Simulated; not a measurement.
# One crystal, many levels of theory: NaNbO3 (Lueshite), part 2 of 2

Wanted: a ladder of band gaps for NaNbO3 (Lueshite), from density functionals to G0W0.

Density functionals, hybrids and G0W0, plane waves, PAW. Known limits of the many-body steps: finite bands, screening cutoff and k mesh; no spin-orbit coupling in G0W0.

So far. Step 5 (HSE06 on the 4×4×4 mesh): Over mesh and listed points the gap is 3.056 eV, from k = (0.500, 0.500, 0.500) to k = Γ. The least direct gap found is 3.895 eV, at k = Γ. HSE06 against LDA: 3.056 − 1.678 = +1.378 eV. The runs also differ in mesh (6×6×6 and 4×4×4), so how much of this comes from the functional alone is not known. Step 6 (PBE0 on the 4×4×4 mesh): Over mesh and listed points the gap is 3.804 eV, from k = (0.500, 0.500, 0.500) to k = Γ. The least direct gap found is 4.628 eV, at k = Γ.

The database entry behind the starting cell is an old determination (1925), so it need not match the best structure at ambient conditions.

In doubt: masses and optical values from hybrid runs of this build are listed as unsure (steps 8, 9), which bears on the screening that GW takes from such a start.

### Step 7. G0W0@LDA, 4×4×4 mesh, 472 empty bands, screening to 230 eV

G0W0 replaces the xc potential by a self-energy built once from the orbitals of the start. Levels are corrected in the window of bands that the input names, at points of the mesh.

This step: G0W0 on LDA, plane waves, PAW.

input.yaml

```yaml
crystal:
  lattice:
    - [3.906, 0.0, 0.0]
    - [0.0, 3.906, 0.0]
    - [0.0, 0.0, 3.906]
  atoms:
    - { symbol: Na, position: [0.0, 0.0, 0.0] }
    - { symbol: Nb, position: [0.5, 0.5, 0.5] }
    - { symbol: O, position: [0.5, 0.5, 0.0] }
    - { symbol: O, position: [0.0, 0.5, 0.5] }
    - { symbol: O, position: [0.5, 0.0, 0.5] }
kpoints:
  mp_grid: { grid: [4, 4, 4] }
hamiltonian:
  xc: lda
  pseudopotentials: { kind: paw, paw: { folder: "./paw" } }
scf:
  occupations: { method: fixed }
gw:
  n_empty_bands: 472
  ecut_chi: 230.0
  qp_bands: [v2, c2]
  qp_kpoints: band_edges
  screening: { model: contour_deformation }
```

Started as:

```sh
dft run input.yaml --threads 3 --pin off --max-ram 92160MiB --backend cuda --events-out ev --progress --plain --runs-dir out --devices 1 --max-vram 13GiB
```

Numbers of over 12 decimals in the logs are rounded to 6 here.

What it wrote:

```text
[...]
GPUs: using 1 of 1 available (devices: 1).
[...]
GPU FFT provider: cuFFT
GPU libraries: cuBLAS 13.8.2, cuFFT 12.4.0, cuSOLVER 12.3.4
Crystal: 5 atoms, lattice volume = 59.593 Å³
Basis set: ecut = 420 eV, 1189 PW (Γ)
Bands: 25, of which v1, the nominal top of the filled ones, is band 20 counted from 1 (19 counted from 0)
Symmetry: 48 space group operations
[...]
k-points: 10 of 64
[...]
1    22     10.6263   -14.4575    -5.0352   -20.3951  0.7436    11.5462    11.5288  root
[...]
9    19      7.4041   -26.0674     4.3610   -21.2481  0.7092     6.9412     6.9458  root
     9    20      7.4041   -26.0674     4.3610   -21.2481  0.7092     6.9412     6.9458  root
     9    21     13.2404   -14.5867    -6.7592   -22.3024  0.6886    14.2243    14.1970  root
     9    22     13.2404   -14.5867    -6.7592   -22.3024  0.6886    14.2243    14.1970  root
[key lines of the parts left out:]
SCF converged after 8 iterations
Free energy (F): -7580.142423 eV
Fermi energy:    7.404101 eV
```

Elapsed: 26 s, on 1 × NVIDIA H100 80GB HBM3 (shared by 6 runs) with 3 threads of AMD EPYC 7R13 (Zen 3), shared host; peak memory 1.5 GiB; 12 s of CPU time.

This step gave:

```yaml
bands_summed: 492
rpa_eps_infinity_on_this_mesh_eigenvalues: 6.772, 6.772, 6.772
plane_waves_in_the_screening_matrix: 461
g0w0_gap_over_the_corrected_points: 3.034 eV
k_of_the_valence_top: -0.5, -0.5, -0.5
k_of_the_conduction_bottom: 0, 0, 0
starting_gap_on_the_mesh: 1.656 eV
z_at_the_valence_top: 0.7092
z_at_the_conduction_bottom: 0.7716
least_direct_g0w0_gap_over_the_corrected_points: 3.839 eV
```

Over 7 of 10 irreducible mesh points the G0W0 gap is 3.034 eV, from k = (-0.500, -0.500, -0.500) to k = Γ. The LDA gap of this run on the mesh is 1.656 eV. The two states that bound the G0W0 gap lie that far apart at the start, so the correction of the gap is 3.034 − 1.656 = +1.378 eV. The program's warnings for this run: pseudo functional mismatch.

### Step 8. G0W0@HSE06, 4×4×4 mesh, 472 empty bands, screening to 230 eV

This step: G0W0 on HSE06, plane waves, PAW.

input.yaml: that of step 7 with these lines changed.

```diff
@@ -14,3 +14,3 @@
 hamiltonian:
-  xc: lda
+  xc: hse06
   pseudopotentials: { kind: paw, paw: { folder: "./paw" } }
```

What it wrote:

```text
GPUs: using 1 of 1 available (devices: 1).
[...]
GPU FFT provider: cuFFT
GPU libraries: cuBLAS 13.8.2, cuFFT 12.4.0, cuSOLVER 12.3.4
Crystal: 5 atoms, lattice volume = 59.593 Å³
Basis set: ecut = 420 eV, 1189 PW (Γ)
Bands: 25, of which v1, the nominal top of the filled ones, is band 20 counted from 1 (19 counted from 0)
Symmetry: 48 space group operations
[...]
k-points: 10 of 64
[...]
1    21      9.8063   -12.3547    -4.8960   -17.6320  0.8070    10.1891    10.1876  root
     1    22     11.3703   -13.8478    -4.8263   -19.1090  0.7874    11.8075    11.8052  root
[...]
9    19      6.7052   -26.1996     3.9851   -22.2249  0.7552     6.7155     6.7155  root
     9    20      6.7052   -26.1996     3.9851   -22.2249  0.7552     6.7155     6.7155  root
     9    21     14.2897   -14.3046    -6.1299   -20.7869  0.7388    14.6433    14.6421  root
     9    22     14.2897   -14.3046    -6.1299   -20.7869  0.7388    14.6433    14.6421  root
[key lines of the parts left out:]
Free energy (F): -7747.616454 eV
Fermi energy:    6.705153 eV
```

The job ended after 46 s (1 × NVIDIA H100 80GB HBM3 (shared by 6 runs) with 3 threads; peak memory 1.7 GiB; 28 s of CPU time).

This step gave:

```
bands summed                                    : 492
RPA ε∞ on this mesh (eigenvalues)               : 4.491, 4.491, 4.491
plane waves in the screening matrix             : 461
G0W0 gap over the corrected points              : 3.424 eV
k of the valence top                            : -0.5, -0.5, -0.5
k of the conduction bottom                      : 0, 0, 0
starting gap on the mesh                        : 3.056 eV
Z at the valence top                            : 0.7552
Z at the conduction bottom                      : 0.8077
least direct G0W0 gap over the corrected points : 4.308 eV
```

Over 7 of 10 irreducible mesh points the G0W0 gap is 3.424 eV, from k = (-0.500, -0.500, -0.500) to k = Γ. The HSE06 gap of this run on the mesh is 3.056 eV. The two states that bound the G0W0 gap lie that far apart at the start, so the correction of the gap is 3.424 − 3.056 = +0.368 eV. G0W0@HSE06 against G0W0@LDA with 492 bands: 3.424 − 3.034 = +0.390 eV, with the same mesh, files and cutoffs, and both edges at the same k points.

### Step 9. G0W0@PBE0, 4×4×4 mesh, 472 empty bands, screening to 230 eV

This step: G0W0 on PBE0, plane waves, PAW.

input.yaml: that of step 8 with these lines changed.

```diff
@@ -14,3 +14,3 @@
 hamiltonian:
-  xc: hse06
+  xc: pbe0
   pseudopotentials: { kind: paw, paw: { folder: "./paw" } }
```

What it wrote:

```text
GPUs: using 1 of 1 available (devices: 1).
[...]
GPU FFT provider: cuFFT
GPU libraries: cuBLAS 13.8.2, cuFFT 12.4.0, cuSOLVER 12.3.4
Crystal: 5 atoms, lattice volume = 59.593 Å³
Basis set: ecut = 420 eV, 1189 PW (Γ)
Bands: 25, of which v1, the nominal top of the filled ones, is band 20 counted from 1 (19 counted from 0)
Symmetry: 48 space group operations
[...]
k-points: 10 of 64
[...]
1    21     10.1578   -12.3336    -4.7795   -17.2425  0.8190    10.2873    10.2871  root
     1    22     11.7431   -13.8117    -4.7056   -18.6935  0.8014    11.9196    11.9193  root
[...]
9    19      6.3078   -26.2057     3.8349   -22.6342  0.7698     6.5704     6.5712  root
     9    20      6.3078   -26.2057     3.8349   -22.6342  0.7698     6.5704     6.5712  root
     9    21     14.6859   -14.2888    -5.9289   -20.3521  0.7602    14.8207    14.8204  root
     9    22     14.6859   -14.2888    -5.9289   -20.3521  0.7602    14.8207    14.8204  root
[key lines of the parts left out:]
Free energy (F): -7747.689896 eV
Fermi energy:    6.307797 eV
```

Run time: 41 s. Hardware: 1 × NVIDIA H100 80GB HBM3 (shared by 6 runs) with 3 threads; peak memory 1.7 GiB.

Numbers from this step:

```
bands summed                                    : 492
RPA ε∞ on this mesh (eigenvalues)               : 4.128, 4.128, 4.128
plane waves in the screening matrix             : 461
G0W0 gap over the corrected points              : 3.667 eV
k of the valence top                            : -0.5, -0.5, -0.5
k of the conduction bottom                      : 0, 0, 0
starting gap on the mesh                        : 3.804 eV
Z at the valence top                            : 0.7698
Z at the conduction bottom                      : 0.8197
least direct G0W0 gap over the corrected points : 4.552 eV
```

Over 7 of 10 irreducible mesh points the G0W0 gap is 3.667 eV, from k = (-0.500, -0.500, -0.500) to k = Γ. The PBE0 gap of this run on the mesh is 3.804 eV. The two states that bound the G0W0 gap lie that far apart at the start, so the correction of the gap is 3.667 − 3.804 = −0.137 eV. G0W0@PBE0 against G0W0@HSE06 with 492 bands: 3.667 − 3.424 = +0.243 eV, with the same mesh, files and cutoffs, and both edges at the same k points. The program's warnings for this run: coarse exchange mesh.

### Step 10. The ladder

Each gap is the least one over the points named; times are wall times on shared hosts, not benchmarks. A G0W0 time includes the run's own self-consistent start. Runs with listed points see these and the mesh alone, so an edge that moves elsewhere is missed. Rows marked * are further runs, not shown as steps, whose inputs differ from the G0W0 step on the same start in the columns given; solver thresholds can differ too. Symmetry makes (0.500, 0.500, 0.500) and (-0.500, -0.500, -0.500) one point.

| level | mesh | files, cutoff | bands summed, screening | points | gap (eV) | valence top | conduction bottom | least direct gap (eV) | time |
| --- | --- | --- | --- | --- | --- | --- | --- | --- | --- |
| LDA | 6×6×6 | soft_1 PAW, 420 eV | - | mesh and path | 1.678 | (0.500, 0.500, 0.500) | Γ | 2.426 | 17 s |
| LDA+SOC | 6×6×6 | soft_1 PAW, 420 eV | - | mesh and listed points | 1.635 | (0.500, 0.500, 0.500) | Γ | 2.346 | 10 s |
| r2SCAN | 6×6×6 | soft_1 PAW, 500 eV | - | mesh and listed points | 2.174 | (0.500, 0.500, 0.500) | Γ | 2.950 | 13 s |
| HSE06 | 4×4×4 | soft_1 PAW, 420 eV | - | mesh and listed points | 3.056 | (0.500, 0.500, 0.500) | Γ | 3.895 | 25 s |
| PBE0 | 4×4×4 | soft_1 PAW, 420 eV | - | mesh and listed points | 3.804 | (0.500, 0.500, 0.500) | Γ | 4.628 | 17 s |
| G0W0@LDA* | 4×4×4 | soft_1 PAW, 420 eV | 97, 69 eV | 7 of 10 irreducible mesh points | 2.966 | (-0.500, -0.500, -0.500) | Γ | 3.705 | 17 s |
| G0W0@LDA* | 4×4×4 | soft_1 PAW, 420 eV | 239, 138 eV | 7 of 10 irreducible mesh points | 2.961 | (-0.500, -0.500, -0.500) | Γ | 3.741 | 17 s |
| G0W0@LDA | 4×4×4 | soft_1 PAW, 420 eV | 492, 230 eV | 7 of 10 irreducible mesh points | 3.034 | (-0.500, -0.500, -0.500) | Γ | 3.839 | 26 s |
| G0W0@HSE06 | 4×4×4 | soft_1 PAW, 420 eV | 492, 230 eV | 7 of 10 irreducible mesh points | 3.424 | (-0.500, -0.500, -0.500) | Γ | 4.308 | 46 s |
| G0W0@PBE0 | 4×4×4 | soft_1 PAW, 420 eV | 492, 230 eV | 7 of 10 irreducible mesh points | 3.667 | (-0.500, -0.500, -0.500) | Γ | 4.552 | 41 s |

### Step 11. Results

| Quantity | Value |
| --- | --- |
| LDA, over mesh and path | 1.678 eV |
| LDA+SOC, over mesh and listed points | 1.635 eV |
| r2SCAN, over mesh and listed points | 2.174 eV |
| HSE06, over mesh and listed points | 3.056 eV |
| PBE0, over mesh and listed points | 3.804 eV |
| G0W0@LDA (492 bands, 4×4×4), over 7 of 10 irreducible mesh points | 3.034 eV |
| G0W0@HSE06, over 7 of 10 irreducible mesh points | 3.424 eV |
| G0W0@PBE0, over 7 of 10 irreducible mesh points | 3.667 eV |
| known limits | finite bands, screening cutoff and k mesh; no spin-orbit coupling in G0W0 |

What this shows: The rows run from 1.635 eV (LDA+SOC) to 3.804 eV (PBE0). They differ in mesh, plane-wave cutoff, bands and screening cutoff of G0W0 and the points over which the gap was sought as well as in level, so only pairs that share these are like for like. LDA+SOC against LDA: 1.635 − 1.678 = −0.043 eV, with the same mesh, set of files (read in its fully relativistic form for the spin-orbit run) and cutoff, and both edges at the same k points. The spin-orbit run sees mesh and listed points alone, so its gap is an upper bound: the coupling can move an edge off these points, and the change over the zone, its sign included where it is small, is not known. PBE0 against HSE06: 3.804 − 3.056 = +0.748 eV, with the same mesh, files and cutoff, and both edges at the same k points. G0W0@HSE06 against G0W0@LDA with 492 bands: 3.424 − 3.034 = +0.390 eV, with the same mesh, files and cutoffs, and both edges at the same k points. G0W0@PBE0 against G0W0@HSE06 with 492 bands: 3.667 − 3.424 = +0.243 eV, with the same mesh, files and cutoffs, and both edges at the same k points. G0W0@LDA (492 bands, 4×4×4) moves the gap of its own start on the mesh by 3.034 − 1.656 = +1.378 eV, between the same two levels. Both edges that LDA shows over mesh and path lie at k points where levels were corrected. Levels at other points were not corrected, so a lower G0W0 gap elsewhere in the zone is not ruled out. G0W0@HSE06 moves the gap of its own start on the mesh by 3.424 − 3.056 = +0.368 eV, between the same two levels. Both edges that HSE06 shows over mesh and listed points lie at k points where levels were corrected. Levels at other points were not corrected, so a lower G0W0 gap elsewhere in the zone is not ruled out. G0W0@PBE0 moves the gap of its own start on the mesh by 3.667 − 3.804 = −0.137 eV, between the same two levels. Both edges that PBE0 shows over mesh and listed points lie at k points where levels were corrected. Levels at other points were not corrected, so a lower G0W0 gap elsewhere in the zone is not ruled out. What spin-orbit coupling does to the G0W0 levels was not computed, so no sum with the G0W0 gap is formed. For G0W0@LDA: from 97 bands and 69 eV to 492 bands and 230 eV the gap moves by 3.034 − 2.966 = +0.068 eV (rung by rung 2.966, 2.961, 3.034 eV); bands and screening cutoff rise together, so their parts are not told apart. The gap turns back along the series (2.966, 2.961, 3.034 eV), so no line is drawn and the limit is not known. The other G0W0 rows are shown at one basis each (492 bands), so their distance from the limit is not known here. For G0W0@LDA (492 bands, 4×4×4): the program's warnings for this run: pseudo functional mismatch. For G0W0@PBE0: the program's warnings for this run: coarse exchange mesh. For the further run with 97 bands on the 4×4×4 mesh, the program warns: pseudo functional mismatch. For the further run with 239 bands on the 4×4×4 mesh, the program warns: pseudo functional mismatch. The G0W0 runs are scalar-relativistic. This is the ideal cubic cell; tilts or off-centring, which many perovskites show locally, are not in it. No pair of G0W0 runs that differ in the mesh alone is shown (4×4×4 is a supercell whose nearest images lie 16 Å apart), so the error from the mesh is not known here. G0W0@LDA runs of this series with other atomic data on the same mesh, not shown as steps, give 3.096 eV (hard PAW, 930 eV, 719 bands, screening to 299 eV); where bands and cutoffs differ too, the part of the files is not isolated.

[Paths, hosts, dates, memory and timing lines, banners, echoed tables and standing remarks are left out of the program output.]

[Logs are printed without paths, hosts, clocks, repeated set-up lines and the standing remarks that a program may print on its own settings, such as how far it seeks lower states.]

[Runs of the session that timed out or met a known fault of the program may be left out.]

[Cells called generated may have been cut or substituted from an entry of the Crystallography Open Database or the Materials Project.]

[Hosts, paths, dates, database ids (printed as entryN), source tags and the programs' standing remarks are cut or masked in the printed files.]

[Where an RPA ε∞ is given, it is that of the G0W0 mesh and is not shown converged in it. Names of k-points follow the symmetry that the program found, which can be lower than the space group named. Band edges on a path are those of the sampled points; other points can move an edge, and change direct to indirect where valleys lie close.]

[Hybrid gaps are those of their k-mesh and are not shown converged in it.]
